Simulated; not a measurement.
# Deformation potentials of ZrO2 (P4_2/nmc) by GW

Does the cheap functional get the change of gap under strain right for ZrO2 (P4_2/nmc)?

Method: a semilocal functional, HSE06 and G0W0, plane waves, PAW.

## 1. Set-up

The structure is tetragonal, space group P4_2/nmc (No. 137). Conventional cell: a = 3.596 Å, b = 3.596 Å, c = 5.177 Å, α = 90.00°, β = 90.00°, γ = 90.00°. Nearest to Zr lie 8 O at 2.08 to 2.37 Å. Nearest to O lie 4 Zr at 2.08 to 2.37 Å. Farther neighbours and most contacts between anions are not listed.

The start is a cell from the Crystallography Open Database. This is not the form that ZrO2 usually takes at ambient conditions.

## 2. Unstrained: relaxing the ions

A relaxation at this level of theory: leftover forces would pass straight into the levels.

This step: DFT, PBE, plane waves, PAW; PAW set soft_1.

The input, input.yaml:

```yaml
crystal:
  lattice:
    - [3.5961, 0.0, 0.0]
    - [0.0, 3.5961, 0.0]
    - [0.0, 0.0, 5.177]
  atoms:
    - { symbol: Zr, position: [0.0, 0.0, 0.0] }
    - { symbol: Zr, position: [0.5, 0.5, 0.5] }
    - { symbol: O, position: [0.0, 0.5, 0.203] }
    - { symbol: O, position: [0.0, 0.5, 0.703] }
    - { symbol: O, position: [0.5, 0.0, 0.297] }
    - { symbol: O, position: [0.5, 0.0, 0.797] }
kpoints:
  mp_grid: { grid: [6, 6, 4] }
hamiltonian:
  xc: pbe
  pseudopotentials: { kind: paw, paw: { folder: soft_1 } }
scf:
  occupations: { method: fermi_dirac, width: 0.02 }
relax:
  f_tol: 0.01
output:
  write_density: true
  write_potential: true
  elf: true
  volumetric_format: npy
```

The run is started by

```console
> dft run input.yaml --threads 4 --pin off --max-ram 138240MiB --backend cuda --events-out ev --progress --plain --runs-dir out --devices 1 --max-vram 26GiB
```

Numbers of over 12 decimals in the logs are rounded to 6 here.

The program printed:

```text
GPUs: using 1 of 1 available (devices: 1).
Engine: dft, x86_64-unknown-linux-gnu
Pseudopotentials: kind: paw
Pseudopotential: Zr, paw, valence charge 12, recommended cutoff 420 eV (normal), soft_1/Zr.paw
Pseudopotential: O, paw, valence charge 6, recommended cutoff 420 eV (normal), soft_1/O.paw
Functional definition: PBE
  parameter kappa = 0.804
  parameter beta = 0.066725
  exchange = pbe_x(kappa = kappa, mu = beta*pi^2/3)
  correlation = pbe_c(beta = beta)
device memory: the entry about to start is reckoned to put 1.0 GiB on a device that reports 58.7 GiB free (of which the cap on the GPU budget leaves the run 26.0 GiB)
GPU FFT provider: cuFFT
GPU libraries: cuBLAS 13.8.2, cuFFT 12.4.0, cuSOLVER 12.3.4
Crystal: 6 atoms, lattice volume = 66.949 Å³
Basis set: ecut = 420 eV, 1297 PW (Γ), exchange–correlation on 50×50×72 points (8 copies of the dense FFT grid, shifted against one another)
Bands: 30, of which v1, the nominal top of the filled ones, is band 24 counted from 1 (23 counted from 0)
Symmetry: 16 space group operations
Space group: P42/nmc (ITA 137), of the structure as read, at distance tolerance 4.1e-5 Å
k-points: 30 of 144
Non-local potential: Zr, projectors of the file, l = 0: 3, l = 1: 2, l = 2: 2, l = 3: 1
Non-local potential: O, projectors of the file, l = 0: 2, l = 1: 2, l = 2: 1
PAW form: soft (Blöchl's): semilocal exchange-correlation on the pseudo side does not see the compensation charge
PAW one-centre angular grid: Zr, 590 points (default); XC on 64 Gauss nodes
PAW one-centre angular grid: O, 110 points (default); XC on 64 Gauss nodes
Initial density: superposition of atomic densities (chi_scale 0.1, normalization cell, long waves kept (reshape's long-wave potential 0.00 eV rms))
Initial wavefunctions: pseudopotential atomic-orbital guess
GPU buffer pool allocated for 22500 grid points (all kernels)
GPU transforms: local potential and band sums: pruned to the plane-wave sphere, on 25×25×36
Functional: x = pbe(κ = 0.804, μ = 0.219515), c = pbe(β = 0.066725)
SCF iter   1: F=—  HF=-10648.066571 eV  |F-HF|=—  |Δ(HF+E_count)|=         —  Δρ=5.97e-2  dr2=2.22e0  ethr=3.10e-3  ⟨swp⟩=5.9  Hψ=3721  notcnv=0
preconditioner: auto → Resta (q_TF=auto, 2.581 Å⁻¹)  ε∞=4.2  [insulator: Δε(μ)=4.253 eV  Ē_g=16.939 eV  σ=0.020 eV  W_gap=1.00  n_scr=20 (ndim 8)  ℏωp=30.1 eV  f_vac=0.000  D(μ)=0.00/eV (n_scr^D=0)  ε∞_Penn≈4.2]
SCF iter   2: F=—  HF=-10647.873102 eV  |F-HF|=—  |Δ(HF+E_count)|=   1.93e-1  Δρ=3.41e-2  dr2=5.39e-1  ethr=3.10e-3  ⟨swp⟩=2.3  Hψ=1568  notcnv=0  defer=56
SCF iter   3: F=—  HF=-10647.878317 eV  |F-HF|=—  |Δ(HF+E_count)|=   5.21e-3  Δρ=1.46e-2  dr2=1.74e-1  ethr=1.12e-3  ⟨swp⟩=2.1  Hψ=1323  notcnv=0  defer=60
[...]
SCF 1 converged in 7 iterations: F = -10647.875955 eV  dr2 = 9.26e-8
[...]
relax step   1: F+E_penalty+E_count = -10647.87595505 eV  Δ(F+E_penalty+E_count) = +0.000e0 eV  max|allowed force component| = 4.743e-2 eV/Å  Δτ_max = 0.0000 Å  (7 SCF iters, dr2 threshold 2.50e-6 eV, accepted)
[...]
relax step   2: F+E_penalty+E_count = -10647.87648641 eV  Δ(F+E_penalty+E_count) = -5.314e-4 eV  max|allowed force component| = 3.307e-2 eV/Å  Δτ_max = 0.0033 Å  (4 SCF iters, dr2 threshold 1.41e-7 eV, accepted)
[...]
relax step   3: F+E_penalty+E_count = -10647.87697744 eV  Δ(F+E_penalty+E_count) = -4.910e-4 eV  max|allowed force component| = 1.077e-3 eV/Å  Δτ_max = 0.0076 Å  (5 SCF iters, accepted)
device memory: the entry about to start is reckoned to put 1.0 GiB on a device that reports 58.7 GiB free (of which the cap on the GPU budget leaves the run 26.0 GiB)
NSCF: frozen V_eff on 30 k-points, pencils in batches of 32, up to order 120
[...]
SCF converged after 5 iterations
Free energy (F): -10647.876977 eV
Harris-Foulkes:  -10647.876977 eV  (|F-HF|=1.48e-8)
Internal energy: -10647.876977 eV  (E = F + TS)
E sigma→0 (E₀):  -10647.876977 eV
Fermi energy:    13.298514 eV
--- Per-component energies (eV) ---
  E_band       = -138.733075
  E_kinetic    = 1313.456021
  E_local      = -2273.632743  (includes V_loc(G=0)·N_el)
  E_nonlocal   = 353.100778
  E_hartree    = 783.349895
  E_xc         = -600.739944
  E_vxc        = -737.569122  (∫ρ·V_xc dr)
  E_paw        = -6577.610524  (= ΣΔE_a)
  E_vpaw       = -360.792776  (= ΣTr[D̂ρ^β])
  E_aug_tail   = 0.003089  (compensation charges beyond the density's cutoff)
  E_ewald      = -3645.803550
  E_smearing   = -0.000000  (= −TS)
  E_closure    = 0.000000  (closes the sum)
  Σ components = -10647.876977   (vs F -10647.876977, Δ=0.00e0)
--- Forces (eV/Å), atoms counted from 1 ---
  atom   1  Zr    -0.00000000     0.00000000    -0.00000000
  atom   2  Zr    -0.00000000     0.00000000     0.00000000
  atom   3  O      0.00000000     0.00000000     0.00107666
  atom   4  O      0.00000000     0.00000000     0.00107666
  atom   5  O      0.00000000     0.00000000    -0.00107666
  atom   6  O      0.00000000     0.00000000    -0.00107666
  max |Σ_I F_I| component: 6.25e-17 eV/Å
--- Band table (eV; the first three rows and the last of 30) ---
  k-point 0: bands = [... 20 lower, 10.6630, 11.1302, 11.1302, 11.1501, 15.2892, 15.8288, 16.4823, 16.5380, ... 2 higher]
  k-point 1: bands = [... 20 lower, 10.4257, 10.4257, 11.1739, 11.1739, 15.4459, 16.0625, 16.3227, 16.5318, ... 2 higher]
  k-point 2: bands = [... 20 lower, 10.7403, 10.7403, 11.2177, 11.2177, 15.8558, 15.8558, 16.4684, 16.4684, ... 2 higher]
  k-point 29: bands = [... 20 lower, 9.8262, 9.8262, 11.1942, 11.1942, 16.4368, 16.4368, 16.9067, 16.9067, ... 2 higher]
--- Relaxed structure (3 steps of the walk, 3 accepted, 0 SCFs on fresh bases) ---
  F+E_penalty+E_count = -10647.87697744 eV   max|allowed force component| = 1.077e-3 eV/Å
  atoms:
    - { symbol: Zr, position: [0, 0, 0] }
    - { symbol: Zr, position: [0.5, 0.5, 0.5] }
    - { symbol: O, position: [0, 0.5, 0.200901] }
    - { symbol: O, position: [0, 0.5, 0.700901] }
    - { symbol: O, position: [0.5, 0, 0.299099] }
    - { symbol: O, position: [0.5, 0, 0.799099] }
```

Elapsed: 7.4 s, on 1 × NVIDIA H100 80GB HBM3 (shared by 3 runs) with 4 threads of AMD EPYC 7R13 (Zen 3), shared host; peak memory 0.98 GiB.

The steps of the relaxation:

| step | energy less that of the first step (eV) | largest force component (eV/Å) |
| --- | --- | --- |
| 1 | 0.0000 | 0.0474 |
| 2 | -0.0005 | 0.0331 |
| 3 | -0.0010 | 0.0011 |

The run keeps the 16 symmetry operations that it works with, so distortions that break them were not tested.

The atoms that moved most (Å):

| atom | dx | dy | dz | length |
| --- | --- | --- | --- | --- |
| O3 | 0.000 | 0.000 | -0.011 | 0.011 |
| O5 | 0.000 | 0.000 | 0.011 | 0.011 |
| O6 | 0.000 | 0.000 | 0.011 | 0.011 |
| O4 | 0.000 | 0.000 | -0.011 | 0.011 |

The relaxed structure:

```xyz
6
Lattice="3.5961 0.0000 0.0000 0.0000 3.5961 0.0000 0.0000 0.0000 5.1770" Properties=species:S:1:pos:R:3 pbc="T T T"
Zr    0.0000    0.0000    0.0000
Zr    1.7980    1.7980    2.5885
O     0.0000    1.7980    1.0401
O     0.0000    1.7980    3.6286
O     1.7980    0.0000    1.5484
O     1.7980    0.0000    4.1369
```

## 3. Unstrained: PBE

The input, input.yaml:

```yaml
crystal:
  lattice:
    - [3.5961, 0.0, 0.0]
    - [0.0, 3.5961, 0.0]
    - [0.0, 0.0, 5.177]
  atoms:
    - { symbol: Zr, position: [0.0, 0.0, 0.0] }
    - { symbol: Zr, position: [0.5, 0.5, 0.5] }
    - { symbol: O, position: [0.0, 0.5, 0.200901075] }
    - { symbol: O, position: [0.0, 0.5, 0.700901075] }
    - { symbol: O, position: [0.5, 0.0, 0.299098925] }
    - { symbol: O, position: [0.5, 0.0, 0.799098925] }
kpoints:
  mp_grid: { grid: [6, 6, 4] }
  band_path:
    path:
      - [0.0, 0.0, 0.0]
      - [0.0, 0.5, 0.0]
      - [0.5, 0.5, 0.0]
      - [0.0, 0.0, 0.5]
      - [0.0, 0.5, 0.5]
      - [0.5, 0.5, 0.5]
      - [0.2, 0.2, 0.0]
    npoints: 1
hamiltonian:
  xc: pbe
  pseudopotentials: { kind: paw, paw: { folder: soft_1 } }
scf:
  occupations: { method: fermi_dirac, width: 0.02 }
  n_extra_bands: 6
output:
  eigenvalues: true
  forces: true
  stress: true
```

The program printed:

```text
[...]
GPUs: using 1 of 1 available (devices: 1).
[...]
GPU FFT provider: cuFFT
GPU libraries: cuBLAS 13.8.2, cuFFT 12.4.0, cuSOLVER 12.3.4
Crystal: 6 atoms, lattice volume = 66.949 Å³
Basis set: ecut = 420 eV, 1297 PW (Γ), exchange–correlation on 50×50×72 points (8 copies of the dense FFT grid, shifted against one another)
Bands: 30, of which v1, the nominal top of the filled ones, is band 24 counted from 1 (23 counted from 0)
Symmetry: 16 space group operations
[...]
k-points: 30 of 144
[...]
GPU buffer pool allocated for 22500 grid points (all kernels)
[...]
SCF iter   1: F=—  HF=-10648.073930 eV  |F-HF|=—  |Δ(HF+E_count)|=         —  Δρ=5.99e-2  dr2=2.23e0  ethr=3.10e-3  ⟨swp⟩=5.9  Hψ=3721  notcnv=0
[...]
SCF iter   8: F=-10647.876977 eV  HF=-10647.876977 eV  |F-HF|=6.53e-9  |Δ(HF+E_count)|=   4.41e-7  Δρ=2.20e-6  dr2=1.47e-9  ethr=2.08e-10  ⟨swp⟩=3.3  Hψ=3579  notcnv=0
SCF 1 converged in 8 iterations: F = -10647.876977 eV  dr2 = 1.47e-9
[...]
NSCF: frozen V_eff on 7 k-points
SCF converged after 8 iterations
Free energy (F): -10647.876977 eV
[...]
Internal energy: -10647.876977 eV  (E = F + TS)
E sigma→0 (E₀):  -10647.876977 eV
Fermi energy:    13.298485 eV
[...]
--- Forces (eV/Å), atoms counted from 1 ---
  atom   1  Zr     0.00000000     0.00000000    -0.00000000
  atom   2  Zr     0.00000000     0.00000000     0.00000000
  atom   3  O      0.00000000     0.00000000     0.00109291
  atom   4  O      0.00000000     0.00000000     0.00109291
  atom   5  O      0.00000000     0.00000000    -0.00109291
  atom   6  O      0.00000000     0.00000000    -0.00109291
  max |Σ_I F_I| component: 2.08e-17 eV/Å
--- Stress (GPa, compression-positive) ---
        5.255088       0.000000       0.000000
        0.000000       5.255088       0.000000
        0.000000       0.000000       6.701185
  P = ⅓ Tr σ = 5.7371 GPa (57.371 kbar)
--- Band table (eV; the first three rows and the last of 30) ---
  k-point 0: bands = [... 20 lower, 10.6630, 11.1302, 11.1302, 11.1501, 15.2891, 15.8287, 16.4823, 16.5379, ... 2 higher]
  k-point 1: bands = [... 20 lower, 10.4256, 10.4256, 11.1739, 11.1739, 15.4459, 16.0625, 16.3226, 16.5318, ... 2 higher]
  k-point 2: bands = [... 20 lower, 10.7403, 10.7403, 11.2177, 11.2177, 15.8558, 15.8558, 16.4683, 16.4683, ... 2 higher]
  k-point 29: bands = [... 20 lower, 9.8261, 9.8261, 11.1942, 11.1942, 16.4367, 16.4367, 16.9066, 16.9066, ... 2 higher]
```

The job ended after 9.6 s (1 × NVIDIA H100 80GB HBM3 (shared by 3 runs) with 4 threads; peak memory 0.93 GiB).

This step gave:

| Item | Value |
| --- | --- |
| pressure | 5.737 GPa |
| gap | 4.017 eV |
| valence top at | k = (0.200, 0.200, 0.000) |
| conduction bottom at | Γ |
| least direct gap | 4.139 eV |

The gap is indirect, with the least direct gap 0.12 eV higher. The pressure of 6 GPa says that this functional would expand the cell; it is kept.

## 4. Unstrained: G0W0

G0W0 replaces the xc potential by the self-energy, built once from these orbitals. Only a window of levels is corrected, while the sums run over the empty bands that the input names. This step takes PAW set soft_1 files.

This step: G0W0 on PBE, plane waves, PAW; PAW set soft_1.

input.yaml, the sections that differ from step 3:

```yaml
kpoints:
  mp_grid: { grid: [4, 4, 4] }
scf:
  occupations: { method: fixed }
gw:
  n_empty_bands: 251
  ecut_chi: 140
  qp_bands: [v2, c2]
  qp_kpoints: band_edges
  screening: { model: contour_deformation }
# crystal, hamiltonian: as in step 3
# output: removed
```

The program printed:

```text
GPUs: using 1 of 1 available (devices: 1).
[...]
GPU FFT provider: cuFFT
GPU libraries: cuBLAS 13.8.2, cuFFT 12.4.0, cuSOLVER 12.3.4
Crystal: 6 atoms, lattice volume = 66.949 Å³
Basis set: ecut = 420 eV, 1297 PW (Γ)
Bands: 30, of which v1, the nominal top of the filled ones, is band 24 counted from 1 (23 counted from 0)
Symmetry: 16 space group operations
[...]
k-points: 18 of 64
[...]
GPU buffer pool allocated for 22500 grid points (all kernels)
[...]
SCF iter   1: F=—  HF=-10648.073934 eV  |F-HF|=—  |Δ(HF+E_count)|=         —  Δρ=5.99e-2  dr2=2.23e0  ethr=3.10e-3  ⟨swp⟩=4.1  Hψ=2053  notcnv=0  defer=38
[...]
SCF iter   7: F=-10647.876941 eV  HF=-10647.876940 eV  |F-HF|=3.69e-7  |Δ(HF+E_count)|=   1.26e-5  Δρ=1.59e-5  dr2=8.44e-8  ethr=2.08e-10  ⟨swp⟩=8.0  Hψ=2414  notcnv=0
SCF 1 converged in 7 iterations: F = -10647.876941 eV  dr2 = 8.44e-8
[...]
NSCF: frozen V_eff on 18 k-points, pencils in batches of 32, up to order 120
[...]
G₀W₀ screening: q 1/18
[... further progress lines ...]
SCF converged after 7 iterations
Free energy (F): -10647.876941 eV
[...]
Internal energy: -10647.876941 eV  (E = F + TS)
E sigma→0 (E₀):  -10647.876941 eV
Fermi energy:    11.261497 eV
[...]
--- Band table (eV; the first three rows and the last of 18) ---
  k-point 0: bands = [... 20 lower, 10.6631, 11.1304, 11.1304, 11.1503, 15.2892, 15.8288, 16.4825, 16.5380, ... 2 higher]
  k-point 1: bands = [... 20 lower, 10.4256, 10.4256, 11.1740, 11.1740, 15.4460, 16.0626, 16.3228, 16.5320, ... 2 higher]
  k-point 2: bands = [... 20 lower, 10.7402, 10.7402, 11.2178, 11.2178, 15.8559, 15.8559, 16.4685, 16.4685, ... 2 higher]
  k-point 17: bands = [... 20 lower, 9.8261, 9.8261, 11.1942, 11.1942, 16.4369, 16.4369, 16.9067, 16.9067, ... 2 higher]
--- G₀W₀: contour deformation, 6 samples at zero and on the imaginary axis and 1 off it, 64 q-points, 251 empty bands' worth ---
  eigenvalues of the whole cell's RPA ε∞ on this k-mesh (on a slab, of 1 + 4πα/V) = 4.8978, 5.5143, 5.5143; static W/v taken at q = 0 is 0.185049
  bands read: the sum over 275 bands ends inside a degenerate multiplet in 12 slots, whose members it reads at an even weight; the widest, k=1: bands 275 to 276 (counted from 1) at 1/2 each
  gw.qp_kpoints: band_edges: 15 of 18 stored k-points solved, in 1 pass; an edge of the gap read off the rows below is read off those points alone
    valence top: of the k-points left out ik 13 came nearest to being solved in a further pass, in band 23 (counted from 1, as in the quasiparticle table): it holds the edge there only if its correction is more favourable than any solved in that band by at least 0.548 eV; those differ by 0.114 eV
    conduction bottom: of the k-points left out ik 8 came nearest to being solved in a further pass, in band 26 (counted from 1, as in the quasiparticle table): it holds the edge there only if its correction is more favourable than any solved in that band by at least 0.474 eV; those differ by 0.183 eV
    ik  band        ε_KS         Σx   Σc(E_QP)       V_xc       Z   E_QP_lin       E_QP  E_QP is
     0    23     11.1304   -25.7558     4.5027   -20.6970  0.7568    10.5705    10.5742  root
     0    24     11.1503   -26.3492     4.5753   -21.2385  0.7580    10.6115    10.6149  root
     0    25     15.2892   -10.5611    -5.4393   -16.9506  0.8037    16.2490    16.2395  root
     0    26     15.8288   -11.0149    -5.0337   -16.9308  0.7966    16.7194    16.7110  root
     1    23     11.1740   -25.8357     4.5037   -20.7851  0.7567    10.6235    10.6271  root
     1    24     11.1740   -25.8357     4.5037   -20.7851  0.7567    10.6235    10.6271  root
     1    25     15.4460   -10.5913    -5.5214   -17.0811  0.8017    16.4246    16.4143  root
     1    26     16.0626   -11.3375    -5.1320   -17.3969  0.7927    16.9997    16.9900  root
[...]
17    23     11.1942   -26.1920     4.4350   -21.2436  0.7606    10.6779    10.6808  root
    17    24     11.1942   -26.1920     4.4350   -21.2436  0.7606    10.6779    10.6808  root
    17    25     16.4369   -11.4453    -5.7851   -18.2957  0.7844    17.5176    17.5022  root
    17    26     16.4369   -11.4453    -5.7851   -18.2957  0.7844    17.5176    17.5022  root
```

Run time: 17 s. Hardware: 1 × NVIDIA H100 80GB HBM3 (shared by 3 runs) with 4 threads; peak memory 1.3 GiB; 22 s of CPU time.

Numbers from this step:

```yaml
bands_summed: 275
rpa_eps_infinity_on_this_mesh_eigenvalues: 4.898, 5.514, 5.514
plane_waves_in_the_screening_matrix: 253
q_points_in_the_mesh: 64
g0w0_gap_on_the_mesh: 5.501 eV
k_of_the_valence_top: 0.25, 0.25, 0
k_of_the_conduction_bottom: 0, 0, 0
starting_gap_on_the_mesh: 4.028 eV
z_at_the_valence_top: 0.7583
z_at_the_conduction_bottom: 0.8037
least_direct_g0w0_gap_on_the_computed_points: 5.625 eV
```

The gap on the mesh goes from 4.03 eV to 5.50 eV, a correction of +1.47 eV. Between the two edge states, bare exchange in place of the xc potential would open the gap by 11.48 eV, and correlation takes back 10.00 eV.

## 5. Unstrained: HSE06

HSE06 mixes in a quarter of exact exchange at short range. Exchange couples all pairs of k points, which makes a full band path dear, so levels are read on the mesh and at chosen points.

This step: DFT, HSE06, plane waves, PAW; PAW set soft_1.

input.yaml, as its differences from that of step 4:

```diff
@@ -14,4 +14,14 @@
   mp_grid: { grid: [4, 4, 4] }
+  band_path:
+    path:
+      - [0.0, 0.0, 0.0]
+      - [0.0, 0.5, 0.0]
+      - [0.5, 0.5, 0.0]
+      - [0.0, 0.0, 0.5]
+      - [0.0, 0.5, 0.5]
+      - [0.5, 0.5, 0.5]
+      - [0.2, 0.2, 0.0]
+    npoints: 1
 hamiltonian:
-  xc: pbe
+  xc: hse06
   pseudopotentials: { kind: paw, paw: { folder: soft_1 } }
@@ -19,7 +29,4 @@
   occupations: { method: fixed }
-gw:
-  n_empty_bands: 251
-  ecut_chi: 140
-  qp_bands: [v2, c2]
-  qp_kpoints: band_edges
-  screening: { model: contour_deformation }
+  n_extra_bands: 6
+output:
+  eigenvalues: true
```

The program printed:

```text
[...]
GPUs: using 1 of 1 available (devices: 1).
[...]
davidson cushion auto → on  (no smearing: the cushion is to keep the highest requested band from converging to the state above it; pin scf.eigensolver.cushion to override)
[...]
GPU FFT provider: cuFFT
GPU libraries: cuBLAS 13.8.2, cuFFT 12.4.0, cuSOLVER 12.3.4
Crystal: 6 atoms, lattice volume = 66.949 Å³
Basis set: ecut = 420 eV, 1297 PW (Γ)
Bands: 30, of which v1, the nominal top of the filled ones, is band 24 counted from 1 (23 counted from 0)
Symmetry: 16 space group operations
[...]
k-points: 18 of 64
[...]
GPU buffer pool allocated for 22500 grid points (all kernels)
[...]
SCF iter   1: F=—  HF=-10647.961163 eV  |F-HF|=—  |Δ(HF+E_count)|=         —  Δρ=5.86e-2  dr2=2.19e0  ethr=1.00e-1  ⟨swp⟩=3.4  Hψ=1566  notcnv=0
[...]
hybrid outer 2: dexx = +1.609e-6 eV, tail = 1.16e-7 eV, Δε = 4.90e-3 eV (about 2.38e-4 eV left of the loop's levels)
[...]
hybrid SCF converged: 2 outer / 9 inner (+5 warm-up), last move |dexx| = 1.61e-6 eV, tail = 1.16e-7 eV
Stability not checked: this state was not tested for a lower state beside it, because the functional holds exact exchange (a hybrid, or Hartree-Fock), whose exchange loop this test does not read (fock_operator; see scf.lower_state_search)
Free energy (F): -10652.236286 eV
Frozen-core exchange: fock
[...]
Internal energy: -10652.236286 eV  (E = F + TS)
E sigma→0 (E₀):  -10652.236286 eV
Fermi energy:    10.200224 eV
[...]
--- Band table (eV; the first three rows and the last of 18) ---
  k-point 0: bands = [... 20 lower, 9.6267, 10.0770, 10.0904, 10.0904, 15.8875, 16.4085, 17.1279, 17.2855, ... 2 higher]
  k-point 1: bands = [... 20 lower, 9.2937, 9.2937, 10.1378, 10.1378, 16.0617, 16.6676, 17.0424, 17.1941, ... 2 higher]
  k-point 2: bands = [... 20 lower, 9.6182, 9.6182, 10.1855, 10.1855, 16.5187, 16.5187, 17.1255, 17.1255, ... 2 higher]
  k-point 17: bands = [... 20 lower, 8.6940, 8.6940, 10.1605, 10.1605, 17.1428, 17.1428, 17.5894, 17.5894, ... 2 higher]
```

Run time: 14 s. Hardware: 1 × NVIDIA H100 80GB HBM3 (shared by 3 runs) with 4 threads; peak memory 1.3 GiB.

This step gave:

```
gap                     : 5.678 eV
valence top at          : k = (0.200, 0.200, 0.000)
conduction bottom at    : Γ
least direct gap        : 5.797 eV
exact-exchange fraction : 0.25
```

The gap stands +1.66 eV against PBE.

(Continued in part 2 of 4.)

[Paths, hosts, dates, memory and timing lines, banners, echoed tables and standing remarks are left out of the program output.]

[Logs are printed without paths, hosts, clocks, repeated set-up lines and the standing remarks that a program may print on its own settings, such as how far it seeks lower states.]

[Runs of the session that timed out or met a known fault of the program may be left out.]

[Cells called generated may have been cut or substituted from an entry of the Crystallography Open Database or the Materials Project.]

[Hosts, paths, dates, database ids (printed as entryN), source tags and the programs' standing remarks are cut or masked in the printed files.]
